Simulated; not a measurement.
# LiNbF6 (R-3): Nb_Li, q = +2

Wanted: the geometry of Nb_Li at charge +2 in LiNbF6 (R-3), and the states that it brings. We take a cell of 64 host atoms with 1 Li taken out and 1 Nb put in.

Program: an electronic-structure code. Level of theory: plane-wave PAW DFT, PBEsol; relaxation and single points of a defect supercell at fixed charge in a uniform background. Results are calculated unless marked as measured.

## 1. Starting point

The cell holds 64 atoms: 7 Li, 9 Nb and 48 F. Its edges and angles: a = 11.121 Å, b = 11.121 Å, c = 11.121 Å, α = 60.0°, β = 60.0°, γ = 60.0°. It derives from LiNbF6 (space group R-3). Nearest the centre at fractional (0.250, 0.250, 0.750): Nb9 at 0.00 Å, F11 at 2.03 Å, F15 at 2.03 Å, F12 at 2.03 Å, F13 at 2.03 Å, F14 at 2.03 Å, F16 at 2.03 Å, Nb58 at 3.93 Å. The cell carries charge +2.

Known beforehand: the electronic dielectric constant, 2.11, and the static one, 6.37, from a response run on this crystal (DFPT, PBEsol) at that run's own cell.

The cell's shortest repeat is 11.1 Å.

## 2. Relaxing the atoms, PBEsol

Each atom starts 0.05 Å or so off its site in a random direction: a symmetric start keeps its symmetry, and would miss off-centre moves and Jahn–Teller distortions. Forces are taken at one point at (¼, ¼, ¼). The cell holds 2 electrons fewer than the neutral one, with a uniform background that keeps it neutral on the whole.

A first try with fixed occupations did not converge (100 cycles in all, 73 s). This run has a Fermi–Dirac width of 0.01 eV.

The input, qp2.relax_smeared/input.yaml:

```yaml
crystal:
  lattice:
    - [5.55828316, 3.20907631, 9.08242326]
    - [-5.55828316, 3.20907631, 9.08242326]
    - [0.0, -6.41815253, 9.08242329]
  atoms:
    - { symbol: Li, position: [0.25, 0.25, 0.25] }
    - { symbol: Nb, position: [0.0, 0.0, 0.0] }
    - { symbol: F, position: [0.12096965, 0.38015616, 0.3779707] }
    - { symbol: F, position: [0.38015616, 0.3779707, 0.12096965] }
    - { symbol: F, position: [0.3779707, 0.12096965, 0.38015616] }
    - { symbol: F, position: [0.37903035, 0.11984384, 0.1220293] }
    - { symbol: F, position: [0.11984384, 0.1220293, 0.37903035] }
    - { symbol: F, position: [0.1220293, 0.37903035, 0.11984384] }
    - { symbol: Nb, position: [0.25, 0.25, 0.75] }
    - { symbol: Nb, position: [0.0, 0.0, 0.5] }
    - { symbol: F, position: [0.12096965, 0.38015616, 0.8779707] }
    - { symbol: F, position: [0.38015616, 0.3779707, 0.62096965] }
    - { symbol: F, position: [0.3779707, 0.12096965, 0.88015616] }
    - { symbol: F, position: [0.37903035, 0.11984384, 0.6220293] }
    - { symbol: F, position: [0.11984384, 0.1220293, 0.87903035] }
    - { symbol: F, position: [0.1220293, 0.37903035, 0.61984384] }
    - { symbol: Li, position: [0.25, 0.75, 0.25] }
    - { symbol: Nb, position: [0.0, 0.5, 0.0] }
    - { symbol: F, position: [0.12096965, 0.88015616, 0.3779707] }
    - { symbol: F, position: [0.38015616, 0.8779707, 0.12096965] }
    - { symbol: F, position: [0.3779707, 0.62096965, 0.38015616] }
    - { symbol: F, position: [0.37903035, 0.61984384, 0.1220293] }
    - { symbol: F, position: [0.11984384, 0.6220293, 0.37903035] }
    - { symbol: F, position: [0.1220293, 0.87903035, 0.11984384] }
    - { symbol: Li, position: [0.25, 0.75, 0.75] }
    - { symbol: Nb, position: [0.0, 0.5, 0.5] }
    - { symbol: F, position: [0.12096965, 0.88015616, 0.8779707] }
    - { symbol: F, position: [0.38015616, 0.8779707, 0.62096965] }
    - { symbol: F, position: [0.3779707, 0.62096965, 0.88015616] }
    - { symbol: F, position: [0.37903035, 0.61984384, 0.6220293] }
    - { symbol: F, position: [0.11984384, 0.6220293, 0.87903035] }
    - { symbol: F, position: [0.1220293, 0.87903035, 0.61984384] }
    - { symbol: Li, position: [0.75, 0.25, 0.25] }
    - { symbol: Nb, position: [0.5, 0.0, 0.0] }
    - { symbol: F, position: [0.62096965, 0.38015616, 0.3779707] }
    - { symbol: F, position: [0.88015616, 0.3779707, 0.12096965] }
    - { symbol: F, position: [0.8779707, 0.12096965, 0.38015616] }
    - { symbol: F, position: [0.87903035, 0.11984384, 0.1220293] }
    - { symbol: F, position: [0.61984384, 0.1220293, 0.37903035] }
    - { symbol: F, position: [0.6220293, 0.37903035, 0.11984384] }
    - { symbol: Li, position: [0.75, 0.25, 0.75] }
    - { symbol: Nb, position: [0.5, 0.0, 0.5] }
    - { symbol: F, position: [0.62096965, 0.38015616, 0.8779707] }
    - { symbol: F, position: [0.88015616, 0.3779707, 0.62096965] }
    - { symbol: F, position: [0.8779707, 0.12096965, 0.88015616] }
    - { symbol: F, position: [0.87903035, 0.11984384, 0.6220293] }
    - { symbol: F, position: [0.61984384, 0.1220293, 0.87903035] }
    - { symbol: F, position: [0.6220293, 0.37903035, 0.61984384] }
    - { symbol: Li, position: [0.75, 0.75, 0.25] }
    - { symbol: Nb, position: [0.5, 0.5, 0.0] }
    - { symbol: F, position: [0.62096965, 0.88015616, 0.3779707] }
    - { symbol: F, position: [0.88015616, 0.8779707, 0.12096965] }
    - { symbol: F, position: [0.8779707, 0.62096965, 0.38015616] }
    - { symbol: F, position: [0.87903035, 0.61984384, 0.1220293] }
    - { symbol: F, position: [0.61984384, 0.6220293, 0.37903035] }
    - { symbol: F, position: [0.6220293, 0.87903035, 0.11984384] }
    - { symbol: Li, position: [0.75, 0.75, 0.75] }
    - { symbol: Nb, position: [0.5, 0.5, 0.5] }
    - { symbol: F, position: [0.62096965, 0.88015616, 0.8779707] }
    - { symbol: F, position: [0.88015616, 0.8779707, 0.62096965] }
    - { symbol: F, position: [0.8779707, 0.62096965, 0.88015616] }
    - { symbol: F, position: [0.87903035, 0.61984384, 0.6220293] }
    - { symbol: F, position: [0.61984384, 0.6220293, 0.87903035] }
    - { symbol: F, position: [0.6220293, 0.87903035, 0.61984384] }
  host:
    repeats: [2, 2, 2]
    atoms:
      - { symbol: Li, position: [0.5, 0.5, 0.5] }
      - { symbol: Nb, position: [0.0, 0.0, 0.0] }
      # ... 6 more atoms of the perfect host
total_charge: 2
basis:
  ecutwfc: 420
  xc_grid: 2
hamiltonian:
  xc: pbesol
kpoints:
  mp_grid: { grid: [1, 1, 1], shift: [0.25, 0.25, 0.25] }
scf:
  occupations: { method: fermi_dirac, width: 0.01 }
  max_iter: 100
output:
  forces: true
  charged_corrections:
    epsilon: 2.11
    static_epsilon: 6.37
    defect_position: [0.25, 0.25, 0.75]
relax:
  f_tol: 0.02
  max_steps: 80
  random_displacement: { amplitude: 0.05, seed: 7015 }
checkpoint:
  write: "../qp2.relax_smeared.run"
  compress: false
  write_wavefunctions: true
  write_every: 100000
```

Run with:

```console
$ dft run input.yaml --threads 4 --pin off --max-ram 7536MiB --backend cpu --events-out ev --progress --plain --runs-dir out
```

Numbers of over 12 decimals in the logs are rounded to 6 here.

The log of the run:

```text
[... repeated set-up lines and file paths are left out, and long positions are rounded to six places ...]
Engine: dft, aarch64-unknown-linux-gnu
Pseudopotentials: kind: paw
Pseudopotential: Li, paw, valence charge 3, recommended cutoff 420 eV (normal), Li.paw
Pseudopotential: Nb, paw, valence charge 13, recommended cutoff 420 eV (normal), Nb.paw
Pseudopotential: F, paw, valence charge 7, recommended cutoff 420 eV (normal), F.paw
Functional definition: PBEsol
  exchange = pbesol_x
  correlation = pbesol_c
Crystal: 64 atoms, lattice volume = 972.017 Å³
Basis set: ecut = 420 eV, 18907 PW (Γ), exchange–correlation on 150×150×150 points (8 copies of the dense FFT grid, shifted against one another)
Bands: 300, of which v1, the nominal top of the filled ones, is band 236 counted from 1 (235 counted from 0)
Symmetry: 1 space group operations
k-points: 1
Non-local potential: Li, projectors of the file, l = 0: 3, l = 1: 2, l = 2: 1
Non-local potential: Nb, projectors of the file, l = 0: 3, l = 1: 2, l = 2: 2, l = 3: 1
Non-local potential: F, projectors of the file, l = 0: 2, l = 1: 2, l = 2: 1
PAW form: soft (Blöchl's): semilocal exchange-correlation on the pseudo side does not see the compensation charge
PAW frozen core: Nb, regenerated for the run's functional, and the local potential with it (the file was generated under x = pbe(κ = 0.804, μ = 0.219515), c = pbe(β = 0.066725))
PAW frozen core: F, regenerated for the run's functional, and the local potential with it (the file was generated under x = pbe(κ = 0.804, μ = 0.219515), c = pbe(β = 0.066725))
PAW one-centre angular grid: Li, 110 points (default); XC on 64 Gauss nodes
PAW one-centre angular grid: Nb, 590 points (default); XC on 64 Gauss nodes
PAW one-centre angular grid: F, 110 points (default); XC on 64 Gauss nodes
Initial density: superposition of atomic densities (neutral atoms scaled as one to the charged cell's electrons: chi_scale 0, normalization atom), corrected by the library's trained network
Initial wavefunctions: pseudopotential atomic-orbital guess
Functional: x = pbesol(κ = 0.804, μ = 0.123457), c = pbesol(β = 0.046)
SCF iter   1: F=—  HF=-80370.599646 eV  |F-HF|=—  |Δ(HF+E_count)|=         —  Δρ=8.30e-3  dr2=9.76e-1  ethr=1.77e-3  ⟨swp⟩=6.0  Hψ=1065  notcnv=0  defer=38
preconditioner: auto → LDOS  [metal: Δε(μ)=0.007 eV  Ē_g=14.533 eV  σ=0.010 eV  W_gap=0.18  n_scr=258 (ndim 8)  ℏωp=23.4 eV  f_vac=0.283  D(μ)=101.99/eV (n_scr^D=1362)  β→1.0]
SCF iter   2: F=—  HF=-80371.087846 eV  |F-HF|=—  |Δ(HF+E_count)|=   4.88e-1  Δρ=2.26e-2  dr2=3.12e0  ethr=2.07e-4  ⟨swp⟩=2.0  Hψ=588  notcnv=0  defer=51  recentre
SCF iter   3: F=—  HF=-80370.482506 eV  |F-HF|=—  |Δ(HF+E_count)|=   6.05e-1  Δρ=5.19e-3  dr2=1.51e-1  ethr=2.07e-4  ⟨swp⟩=3.0  Hψ=504  notcnv=0  defer=51
SCF iter   4: F=—  HF=-80370.522770 eV  |F-HF|=—  |Δ(HF+E_count)|=   4.03e-2  Δρ=1.29e-2  dr2=8.08e-1  ethr=3.19e-5  ⟨swp⟩=3.0  Hψ=496  notcnv=0  defer=51  recentre
SCF iter   5: F=—  HF=-80370.476600 eV  |F-HF|=—  |Δ(HF+E_count)|=   4.62e-2  Δρ=1.74e-3  dr2=1.71e-2  ethr=3.19e-5  ⟨swp⟩=3.0  Hψ=493  notcnv=0  defer=51
SCF iter   6: F=—  HF=-80370.480574 eV  |F-HF|=—  |Δ(HF+E_count)|=   3.97e-3  Δρ=5.01e-3  dr2=1.20e-1  ethr=3.62e-6  ⟨swp⟩=2.0  Hψ=491  notcnv=0  defer=51  recentre
SCF iter   7: F=—  HF=-80370.477295 eV  |F-HF|=—  |Δ(HF+E_count)|=   3.28e-3  Δρ=1.56e-3  dr2=1.28e-2  ethr=3.62e-6  ⟨swp⟩=2.0  Hψ=346  notcnv=0  defer=51
SCF iter   8: F=—  HF=-80370.478981 eV  |F-HF|=—  |Δ(HF+E_count)|=   1.69e-3  Δρ=3.39e-3  dr2=5.58e-2  ethr=2.71e-6  ⟨swp⟩=2.0  Hψ=481  notcnv=0  defer=51  recentre
SCF iter   9: F=—  HF=-80370.477679 eV  |F-HF|=—  |Δ(HF+E_count)|=   1.30e-3  Δρ=1.76e-3  dr2=1.52e-2  ethr=2.71e-6  ⟨swp⟩=2.0  Hψ=250  notcnv=0  defer=51
SCF iter  10: F=—  HF=-80370.478083 eV  |F-HF|=—  |Δ(HF+E_count)|=   4.04e-4  Δρ=2.21e-3  dr2=2.38e-2  ethr=2.71e-6  ⟨swp⟩=2.0  Hψ=252  notcnv=0  defer=51
SCF iter  11: F=—  HF=-80370.477452 eV  |F-HF|=—  |Δ(HF+E_count)|=   6.31e-4  Δρ=9.40e-4  dr2=4.44e-3  ethr=2.71e-6  ⟨swp⟩=1.0  Hψ=249  notcnv=0  defer=51
SCF iter  12: F=—  HF=-80370.478814 eV  |F-HF|=—  |Δ(HF+E_count)|=   1.36e-3  Δρ=3.50e-4  dr2=6.21e-4  ethr=9.41e-7  ⟨swp⟩=2.0  Hψ=251  notcnv=0  defer=51
SCF iter  13: F=—  HF=-80370.478831 eV  |F-HF|=—  |Δ(HF+E_count)|=   1.72e-5  Δρ=4.40e-4  dr2=9.30e-4  ethr=1.32e-7  ⟨swp⟩=2.0  Hψ=251  notcnv=0  defer=51
SCF iter  14: F=—  HF=-80370.478806 eV  |F-HF|=—  |Δ(HF+E_count)|=   2.57e-5  Δρ=1.32e-4  dr2=8.37e-5  ethr=1.32e-7  ⟨swp⟩=1.0  Hψ=249  notcnv=0  defer=51
SCF iter  15: F=—  HF=-80370.478806 eV  |F-HF|=—  |Δ(HF+E_count)|=   1.14e-7  Δρ=9.72e-5  dr2=4.61e-5  ethr=1.77e-8  ⟨swp⟩=2.0  Hψ=250  notcnv=0  defer=51
SCF iter  16: F=-80370.478805 eV  HF=-80370.478806 eV  |F-HF|=1.18e-6  |Δ(HF+E_count)|=   1.44e-7  Δρ=2.87e-5  dr2=4.66e-6  ethr=2.12e-9  ⟨swp⟩=2.0  Hψ=650  notcnv=0
SCF 1 converged in 16 iterations: F = -80370.478805 eV  dr2 = 4.66e-6
  greatest PAW one-centre occupation: 1.000 electrons in one spin orbital (limit 2), on the Li atom at site 32 (counted from 0), in its partial waves of l = 0
relax step   1: F+E_penalty+E_count = -80370.47880474 eV  Δ(F+E_penalty+E_count) = +0.000e0 eV  max|allowed force component| = 4.547e0 eV/Å  Δτ_max = 0.0000 Å  (16 SCF iters, dr2 threshold 1.00e-5 eV, accepted)
[... the SCF cycles and remarks between the steps are left out from here to the last step ...]
relax step   2: F+E_penalty+E_count = -80372.33690000 eV  Δ(F+E_penalty+E_count) = -1.858e0 eV  max|allowed force component| = 1.415e0 eV/Å  Δτ_max = 0.1095 Å  (24 SCF iters, dr2 threshold 1.00e-4 eV, accepted)
relax step   3: F+E_penalty+E_count = -80372.67309853 eV  Δ(F+E_penalty+E_count) = -3.362e-1 eV  max|allowed force component| = 3.219e-1 eV/Å  Δτ_max = 0.0939 Å  (27 SCF iters, dr2 threshold 1.00e-4 eV, accepted)
relax step   4: F+E_penalty+E_count = -80372.71353986 eV  Δ(F+E_penalty+E_count) = -4.044e-2 eV  max|allowed force component| = 1.482e-1 eV/Å  Δτ_max = 0.0479 Å  (36 SCF iters, dr2 threshold 6.47e-6 eV, accepted)
relax step   5: F+E_penalty+E_count = -80372.72227659 eV  Δ(F+E_penalty+E_count) = -8.737e-3 eV  max|allowed force component| = 1.070e-2 eV/Å  Δτ_max = 0.0437 Å  (40 SCF iters, dr2 threshold 1.37e-6 eV, accepted)
relax step   6: F+E_penalty+E_count = -80372.72227716 eV  Δ(F+E_penalty+E_count) = -5.661e-7 eV  max|allowed force component| = 1.072e-2 eV/Å  Δτ_max = 0.0000 Å  (23 SCF iters, accepted)
relax step   7: F+E_penalty+E_count = -80372.72535826 eV  Δ(F+E_penalty+E_count) = -3.081e-3 eV  max|allowed force component| = 7.234e-2 eV/Å  Δτ_max = 0.0432 Å  (39 SCF iters, accepted)
relax step   8: F+E_penalty+E_count = -80372.70966451 eV  Δ(F+E_penalty+E_count) = +1.569e-2 eV  max|allowed force component| = 2.712e-1 eV/Å  Δτ_max = 0.1952 Å  (28 SCF iters, dr2 threshold 5.23e-6 eV, rejected (line search))
relax step   9: F+E_penalty+E_count = -80372.73932574 eV  Δ(F+E_penalty+E_count) = -1.397e-2 eV  max|allowed force component| = 5.732e-2 eV/Å  Δτ_max = 0.0976 Å  (59 SCF iters, accepted)
relax step  10: F+E_penalty+E_count = -80372.74628984 eV  Δ(F+E_penalty+E_count) = -6.964e-3 eV  max|allowed force component| = 1.108e-1 eV/Å  Δτ_max = 0.0790 Å  (24 SCF iters, dr2 threshold 2.06e-6 eV, accepted)
relax step  11: F+E_penalty+E_count = -80372.75243306 eV  Δ(F+E_penalty+E_count) = -6.143e-3 eV  max|allowed force component| = 7.173e-2 eV/Å  Δτ_max = 0.0576 Å  (23 SCF iters, dr2 threshold 7.71e-6 eV, accepted)
relax step  12: F+E_penalty+E_count = -80372.75633195 eV  Δ(F+E_penalty+E_count) = -3.899e-3 eV  max|allowed force component| = 7.276e-3 eV/Å  Δτ_max = 0.0215 Å  (20 SCF iters, dr2 threshold 2.16e-6 eV, accepted)
iter 1 solved again at ethr=3.39e-10 eV; its pass at ethr=3.10e-3 eV (dr2=1.60e-6 eV) is discarded
SCF iter   1: F=—  HF=-80372.756540 eV  |F-HF|=—  |Δ(HF+E_count)|=         —  Δρ=1.17e-5  dr2=1.62e-6  ethr=3.39e-10  ⟨swp⟩=1.0  Hψ=823  notcnv=0  defer=46
SCF iter   2: F=—  HF=-80372.756333 eV  |F-HF|=—  |Δ(HF+E_count)|=   2.06e-4  Δρ=2.97e-5  dr2=5.36e-6  ethr=3.39e-10  ⟨swp⟩=2.0  Hψ=484  notcnv=0  defer=46
SCF iter   3: F=—  HF=-80372.756333 eV  |F-HF|=—  |Δ(HF+E_count)|=   1.62e-7  Δρ=4.13e-5  dr2=9.83e-6  ethr=3.39e-10  ⟨swp⟩=2.0  Hψ=484  notcnv=0  defer=46
SCF iter   4: F=—  HF=-80372.756333 eV  |F-HF|=—  |Δ(HF+E_count)|=   3.46e-7  Δρ=9.82e-6  dr2=1.03e-6  ethr=3.39e-10  ⟨swp⟩=2.0  Hψ=483  notcnv=0  defer=46
SCF iter   5: F=—  HF=-80372.756333 eV  |F-HF|=—  |Δ(HF+E_count)|=   3.40e-7  Δρ=4.35e-5  dr2=9.25e-6  ethr=2.18e-10  ⟨swp⟩=2.0  Hψ=484  notcnv=0  defer=46  recentre
SCF iter   6: F=—  HF=-80372.756333 eV  |F-HF|=—  |Δ(HF+E_count)|=   4.32e-7  Δρ=6.78e-6  dr2=4.30e-7  ethr=2.18e-10  ⟨swp⟩=2.0  Hψ=484  notcnv=0  defer=46
SCF iter   7: F=—  HF=-80372.756333 eV  |F-HF|=—  |Δ(HF+E_count)|=   1.39e-8  Δρ=4.96e-6  dr2=2.94e-7  ethr=9.10e-11  ⟨swp⟩=1.0  Hψ=254  notcnv=0  defer=46
SCF iter   8: F=—  HF=-80372.756333 eV  |F-HF|=—  |Δ(HF+E_count)|=   1.06e-8  Δρ=9.48e-6  dr2=5.60e-7  ethr=6.23e-11  ⟨swp⟩=2.0  Hψ=383  notcnv=0  defer=46
SCF iter   9: F=—  HF=-80372.756333 eV  |F-HF|=—  |Δ(HF+E_count)|=   2.05e-8  Δρ=5.05e-6  dr2=2.55e-7  ethr=6.23e-11  ⟨swp⟩=2.0  Hψ=257  notcnv=0  defer=46
SCF iter  10: F=—  HF=-80372.756333 eV  |F-HF|=—  |Δ(HF+E_count)|=   8.11e-9  Δρ=3.72e-6  dr2=1.93e-7  ethr=5.41e-11  ⟨swp⟩=1.0  Hψ=254  notcnv=0  defer=46
SCF iter  11: F=—  HF=-80372.756333 eV  |F-HF|=—  |Δ(HF+E_count)|=   4.70e-9  Δρ=6.98e-6  dr2=3.57e-7  ethr=4.10e-11  ⟨swp⟩=2.0  Hψ=255  notcnv=0  defer=46
SCF iter  12: F=—  HF=-80372.756333 eV  |F-HF|=—  |Δ(HF+E_count)|=   1.56e-8  Δρ=3.50e-6  dr2=1.54e-7  ethr=4.10e-11  ⟨swp⟩=2.0  Hψ=255  notcnv=0  defer=46
SCF iter  13: F=—  HF=-80372.756333 eV  |F-HF|=—  |Δ(HF+E_count)|=   4.07e-9  Δρ=3.55e-6  dr2=1.47e-7  ethr=3.26e-11  ⟨swp⟩=1.0  Hψ=254  notcnv=0  defer=46
SCF iter  14: F=—  HF=-80372.756333 eV  |F-HF|=—  |Δ(HF+E_count)|=   3.06e-9  Δρ=2.78e-6  dr2=1.18e-7  ethr=3.11e-11  ⟨swp⟩=1.0  Hψ=254  notcnv=0  defer=46
SCF iter  15: F=—  HF=-80372.756333 eV  |F-HF|=—  |Δ(HF+E_count)|=   1.05e-9  Δρ=2.91e-6  dr2=1.17e-7  ethr=2.12e-11  ⟨swp⟩=3.0  Hψ=545  notcnv=0
SCF iter  16: F=-80372.756333 eV  HF=-80372.756333 eV  |F-HF|=8.80e-8  |Δ(HF+E_count)|=  3.20e-10  Δρ=2.08e-6  dr2=9.97e-8  ethr=2.12e-11  ⟨swp⟩=2.0  Hψ=561  notcnv=0
SCF 13 converged in 16 iterations: F = -80372.756333 eV  dr2 = 9.97e-8
relax step  13: F+E_penalty+E_count = -80372.75633287 eV  Δ(F+E_penalty+E_count) = -9.157e-7 eV  max|allowed force component| = 7.310e-3 eV/Å  Δτ_max = 0.0000 Å  (16 SCF iters, accepted)
NSCF: frozen V_eff on 1 k-points
the band table was solved once a step of the walk had ended and its energy, with any forces and stress, was formed, with the checks that follow a solve (1140 applications of the Hamiltonian). They found nothing against the state; [...]
SCF converged after 16 iterations
Free energy (F): -80372.756333 eV
Harris-Foulkes:  -80372.756333 eV  (|F-HF|=8.80e-8)
Internal energy: -80372.718162 eV  (E = F + TS)
E sigma→0 (E₀):  -80372.737248 eV
Entropy (-TS):   -0.038171 eV (-0.596 meV/atom)
Fermi energy:    3.998119 eV
--- Per-component energies (eV) ---
  E_band       = -5826.378655
  E_kinetic    = 13524.404276
  E_local      = -49713.238918  (includes V_loc(G=0)·N_el)
  E_nonlocal   = 4342.511699
  E_hartree    = 18514.250237
  E_xc         = -5377.022259
  E_vxc        = -6818.804810  (∫ρ·V_xc dr)
  E_paw        = -36568.364602  (= ΣΔE_a)
  E_vpaw       = -4189.847862  (= ΣTr[D̂ρ^β])
  E_aug_tail   = 0.098246  (compensation charges beyond the density's cutoff)
  E_ewald      = -25099.092469
  E_core_change = 3.735627  (= ΣΔE_core)
  E_smearing   = -0.038171  (= −TS)
  E_closure    = -0.000000  (closes the sum)
  E_deformation_potential = 19.979844  (in the stress; not in F)
  Σ components = -80372.756333   (vs F -80372.756333, Δ=0.00e0)
--- Forces (eV/Å), atoms counted from 1 ---
  atom   1  Li    -0.00033426     0.00100441    -0.00120463
  atom   2  Nb    -0.00058700    -0.00131479     0.00069331
  [... 6 atoms left out ...]
  atom   9  Nb     0.00116940    -0.00440799     0.00239312
  [... 1 atom left out ...]
  atom  11  F     -0.00373702    -0.00279933     0.00067580
  atom  12  F     -0.00292970     0.00253753     0.00250033
  atom  13  F      0.00205369    -0.00169963     0.00331918
  atom  14  F      0.00502306     0.00408615    -0.00210954
  atom  15  F      0.00261306     0.00084709    -0.00171234
  atom  16  F     -0.00478051     0.00302330    -0.00297078
  [... 1 atom left out ...]
  atom  18  Nb     0.00322956     0.00174328    -0.00231285
  [... 15 atoms left out ...]
  atom  34  Nb    -0.00535282     0.00398008    -0.00367920
  [... 23 atoms left out ...]
  atom  58  Nb     0.00349710     0.00121673     0.00092828
  [... 6 atoms left out ...]
  max |Σ_I F_I| component: 1.05e-5 eV/Å
--- Charged-cell corrections in eV (Makov–Payne, q = +2.000 e, ε = 6.370) ---
  F (periodic)     = -80372.756333  (uncorrected; the corrections below are reported, never added to it)
  E_corr1          = +1.318229  (monopole, q²α_M/2εL)
  F Makov-Payne    = -80371.438104  (F + E_corr1; no measured alignment; for a localised charge, not one spread in a band: unchecked)
  no potential alignment in this run, which stands beside a crystal: run the host's input off dft write-host-input, and read the two finished runs by dft place-levels (neither reads a slab, a wire or a sheet, whose cell leaves a vacuum)
--- Band table (eV) ---
  k-point 0: bands = ["-54.2448", "-54.2443", "-54.2375", "-54.2369", [... 292 left out ...] "11.7689", "11.7768", "11.8513", "12.7301"]
--- Relaxed structure (13 steps of the walk, 12 accepted, 0 SCFs on fresh bases) ---
  F+E_penalty+E_count = -80372.75633287 eV   max|allowed force component| = 7.310e-3 eV/Å
  atoms:
    - { symbol: Li, position: [0.249521, 0.249455, 0.250592] }
    - { symbol: Nb, position: [-0.005100, -0.011068, 0.008197] }
    [... 6 atoms left out ...]
    - { symbol: Nb, position: [0.249572, 0.249483, 0.750454] }
    [... 1 atom left out ...]
    - { symbol: F, position: [0.126088, 0.393502, 0.859358] }
    - { symbol: F, position: [0.395454, 0.356289, 0.623783] }
    - { symbol: F, position: [0.358989, 0.121328, 0.894102] }
    - { symbol: F, position: [0.373040, 0.105432, 0.641608] }
    - { symbol: F, position: [0.103671, 0.142674, 0.877181] }
    - { symbol: F, position: [0.140090, 0.377546, 0.606897] }
    [... 1 atom left out ...]
    - { symbol: Nb, position: [-0.008844, 0.504713, 0.010694] }
    [... 15 atoms left out ...]
    - { symbol: Nb, position: [0.509805, -0.008212, 0.005820] }
    [... 23 atoms left out ...]
    - { symbol: Nb, position: [0.504283, 0.510039, 0.492640] }
    [... 6 atoms left out ...]
```

Elapsed: 8 min, on 4 threads of Arm Neoverse V1, shared host; peak memory 1.9 GiB; 31 min of CPU time.

(Part 1 of 2 ends here.)

[Logs are printed without paths, hosts, clocks, repeated set-up lines and the standing remarks that a program may print on its own settings, such as how far it seeks lower states.]

[Hosts, paths, dates, database ids (printed as entryN), source tags and the programs' standing remarks are cut or masked in the printed files.]

[A defect's name tells the site on which it was built; relaxed atoms can leave that site.]

[For some hosts the program warned that the k-mesh of the response run may be too coarse for force constants and the static dielectric constant; such warnings are not shown here.]
